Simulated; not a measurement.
# GdAl3: which magnetic order is lowest, part 2 of 2

A self-consistent run ends on one state, which hangs on the start. Several orders of GdAl3 are therefore started and their energies compared.

Plane-wave spin-polarised DFT; first run at PBEsol with U = 6 eV on Gd f; each input names its own settings.

So far, largest site moment (μB): step 2 (order 1, typed as ferro ++) 7.09; step 3 (run 2 (antiferro +−)) 7.12; step 4 (run 3 (antiferro q=(0,1/2,1/2) +−+−)) 7.12.

In doubt: couplings from runs with rigid moments are approximate, which bears on exchange couplings and what follows from them.

## 5. Order 4, typed as antiferro q=(0,0,1/2) +−+−

Level of this step: PBEsol with U = 6 eV on Gd f; plane-wave spin-polarised DFT, collinear, default PAW files, self-consistent single point.

The density is converged from the given moments; the state reached depends on that start.

The cell is doubled to 16 atoms to hold this order.

This run holds the same structure in another cell (b 12.651 → 6.326 Å, c 7.815 → 9.177 Å, α 36.0 → 90.0°, β 113.9 → 90.0°).

File input.yaml:

```yaml
crystal:
  lattice:
    - [6.3255974111, 0.0, 0.0]
    - [-3.1627987055, 5.4781280521, 0.0]
    - [0.0, 0.0, 9.17705262]
  atoms:
    - { symbol: Gd, position: [0.66666667, 0.33333333, 0.125], spin: 7.0 }
    - { symbol: Gd, position: [0.66666667, 0.33333333, 0.625], spin: -7.0 }
    - { symbol: Gd, position: [0.33333333, 0.66666667, 0.375], spin: 7.0 }
    - { symbol: Gd, position: [0.33333333, 0.66666667, 0.875], spin: -7.0 }
    - { symbol: Al, position: [0.85581384, 0.14418616, 0.375] }
    - { symbol: Al, position: [0.85581384, 0.14418616, 0.875] }
    - { symbol: Al, position: [0.28837232, 0.14418616, 0.375] }
    - { symbol: Al, position: [0.28837232, 0.14418616, 0.875] }
    - { symbol: Al, position: [0.85581384, 0.71162768, 0.375] }
    - { symbol: Al, position: [0.85581384, 0.71162768, 0.875] }
    - { symbol: Al, position: [0.14418616, 0.85581384, 0.125] }
    - { symbol: Al, position: [0.14418616, 0.85581384, 0.625] }
    - { symbol: Al, position: [0.71162768, 0.85581384, 0.125] }
    - { symbol: Al, position: [0.71162768, 0.85581384, 0.625] }
    - { symbol: Al, position: [0.14418616, 0.28837232, 0.125] }
    - { symbol: Al, position: [0.14418616, 0.28837232, 0.625] }
magnetization:
  spin_polarized: true
kpoints:
  mp_grid: { grid: [8, 8, 4] }
hamiltonian:
  xc: pbesol
  hubbard:
    sites: [{ species: Gd, l: f, u_eff: 6.0 }]
    projectors: ortho-atomic
scf:
  occupations: { method: fermi_dirac, width: 0.1 }
  lower_state_search: "off"
checkpoint:
  write: ground.run
  compress: false
  write_wavefunctions: false
  write_every: 100000
```

Run with:

```
$ dft run input.yaml --threads 4 --pin off --max-ram 8192MiB --backend cpu --events-out ev --progress --plain --runs-dir out
```

Numbers of over 12 decimals in the logs are rounded to 6 here.

Output:

```text
[...]
Crystal: 16 atoms, lattice volume = 318.007 Å³
Basis set: ecut = 420 eV, 6187 PW (Γ)
Bands: 84, of which v1, the nominal top of the filled ones, is band 54 counted from 1 (53 counted from 0)
Symmetry: 12 space group operations
[...]
k-points: 35 of 256
[...]
Starting moments: Σ|m| = 28 μB on 4 of 16 sites
[...]
Free energy (F): -43213.047009 eV
[...]
Internal energy: -43212.866402 eV  (E = F + TS)
E sigma→0 (E₀):  -43212.956705 eV
Entropy (-TS):   -0.180607 eV (-11.288 meV/atom)
Fermi energy:    9.653250 eV
[...]
Occupation matrices written to <dir>
[key lines of the parts left out:]
SCF converged after 12 iterations
Magnetization: 0.0000 μB (54.0000 up, 54.0000 down)
```

The job ended after 32 s (4 threads of Arm Neoverse V2, shared host; peak memory 2.2 GiB; 2.1 min of CPU time).

The run ends antiferromagnetic, with moments up to 7.12 μB, 2.46 meV an atom below the first run in free energy.

## 6. Energies of the orders

Lowest of the starts tried; no proof of the ground state. Ranking, by row:

```
                 typed order        final state  order kept  energy over the lowest (meV an atom)  energy (meV a magnetic atom)  largest moment (μB)  net moment (μB a cell)  atoms
antiferro q=(0,1/2,1/2) +-+-  antiferromagnetic         yes                                     0                             0                7.125                       0     16
                antiferro +-  antiferromagnetic         yes                                 0.229                         0.915                7.123                       0      8
  antiferro q=(0,0,1/2) +-+-  antiferromagnetic         yes                                  0.56                         2.242                7.118                       0     16
                    ferro ++      ferromagnetic         yes                                 3.018                         12.07                7.088                   14.28      8
```

## 7. Check by the couplings

Couplings from a run on the lowest state (rigid moments), for some of the shells:

```
 pair  distance (Å)  mean J (meV)  range within the shell (meV)
Gd–Gd          4.31        -0.767                          0.12
Gd–Gd          4.59        -0.789                             0
Gd–Gd          6.33        -0.195                        0.0096
Gd–Gd          7.66       -0.0389                        0.0083
Gd–Gd          7.79        0.0918                        0.0062
Gd–Gd          7.81       -0.0186                             0
Gd–Gd          9.18        0.0437                             0
Gd–Gd          9.93      -0.00979                             0
Gd–Gd         10.04       -0.0990                             0
```

With E = −Σ J e·e over ordered pairs, summed pair by pair out to 11.15 Å, the orders cost (meV a magnetic atom):

```csv
typed order,self-consistent,from the couplings
"antiferro q=(0,1/2,1/2) +-+-",0.0,0.0
antiferro +-,0.9,0.7
"antiferro q=(0,0,1/2) +-+-",2.2,2.0
ferro ++,12.1,10.7
```

## 8. Results

| Quantity | Value |
| --- | --- |
| lowest state found | antiferromagnetic (typed antiferro q=(0,1/2,1/2) +−+−) |
| largest site moment in that state | 7.12 μB |
| net moment a cell in that state | 0 μB |
| next state | antiferromagnetic, 0.915 meV a magnetic atom higher |

What this shows: Of the runs that finished, the antiferromagnetic state from the start «antiferro q=(0,1/2,1/2) +−+−» lies lowest, with moments up to 7.12 μB, 0.92 meV a magnetic atom below the next, another antiferromagnetic state. The two lowest states lie so close that the mesh, the functional or spin–orbit coupling could swap them. The moments on Gd change by no more than 1 % between the orders, so they keep their size. A coupling run on the lowest state with moments reads a negative rotation (-1.5 meV a cell at q = (0.00, 0.00, 0.11) of its cell, a point of a coarse mesh), so another order, collinear or not, may lie lower; for orders in the ranking the self-consistent energies outweigh this reading. The couplings rank the orders as the self-consistent runs do; the largest miss is 1.38 meV, on an order at 12.1 meV. These are free energies at a smearing of 0.1 eV.

What this leaves open: Only free energies at a smearing of 0.1 eV are compared; with states at the Fermi level the differences shift at zero width. Only the starts of this study were tried; further patterns, canted and longer-period orders are not in the ranking. The cell is a computed entry of a database, at its computed volume; whether it is the phase that this substance takes at low temperature was not checked, so the results belong to this structure alone. The program's own search for lower states was off in the run that this rests on. The 4f shell is half filled, so it carries no orbital moment to first order.

[Logs and program files are shortened in this print: banners, set-up blocks, solver, clock and traceback lines can be left out without a mark of their own.]

[Logs are printed without paths, hosts, clocks, repeated set-up lines and the standing remarks that a program may print on its own settings, such as how far it seeks lower states.]

[Hosts, paths, dates, database ids (printed as entryN), source tags and the programs' standing remarks are cut or masked in the printed files.]

[Where a cell is said to come from a database of computed structures, the database is the Materials Project.]
